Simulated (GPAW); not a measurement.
Computed results, one entry a study.

A GW chain in GPAW: LiTaO3 (R3c). The structure is trigonal, space group R3c (No. 161). Conventional cell: a = 5.154 Å, b = 5.154 Å, c = 13.783 Å, α = 90.00°, β = 90.00°, γ = 120.00°. Nearest to Li lie 6 O at 2.04 to 2.31 Å. Nearest to Ta lie 6 O at 1.91 to 2.07 Å. Nearest to O lie 2 Ta at 1.91 to 2.07 Å and 2 Li at 2.04 to 2.31 Å. Farther neighbours and most contacts between anions are not listed. The calculation used DFT, LDA, plane waves, PAW (and 1 further level or step) in GPAW 26.7.0, with cutoff 600 eV, GPAW PAW setups 1.2.1 data release, 4×4×4 k-mesh, nbands 249 in one of its runs. The LDA gap is 3.75 eV, indirect (only 21 meV under the direct gap). The G0W0 gap on the mesh is 5.78 eV and the G0W0 gap over the zone (rigid shift) is 5.76 eV. The GW settings are 4×4×4 mesh, 111 bands, screening to 60 eV, Godby-Needs plasmon pole and the known limits are not at the basis limit; no spin-orbit coupling. It took 4 runs, 9 min in all on 8 MPI ranks of Intel Xeon at 2.50GHz (Skylake/Cascade Lake), shared host (the runs of this entry). G0W0 moves the gap on the mesh from 3.77 eV to 5.78 eV (+2.01 eV), with Z of 0.78 and 0.83 at the edges. The mesh misses the band edges by 0.02 eV in all; a rigid shift gives 5.76 eV for the zone. The cell and positions come from the Crystallography Open Database and are kept as given unless a step says otherwise. Limits: no spin-orbit coupling. Only 1 of the mesh's irreducible points was corrected, so a valley elsewhere could overtake. Bands and cutoff are finite, so the gap is not at the basis limit. The miss can reach some tenths of an eV and take either sign; the mesh is an error of its own.

[Runs of the session that timed out or met a known fault of the program may be left out.]

[Hosts, paths, dates, database ids (printed as entryN), source tags and the programs' standing remarks are cut or masked in the printed files.]
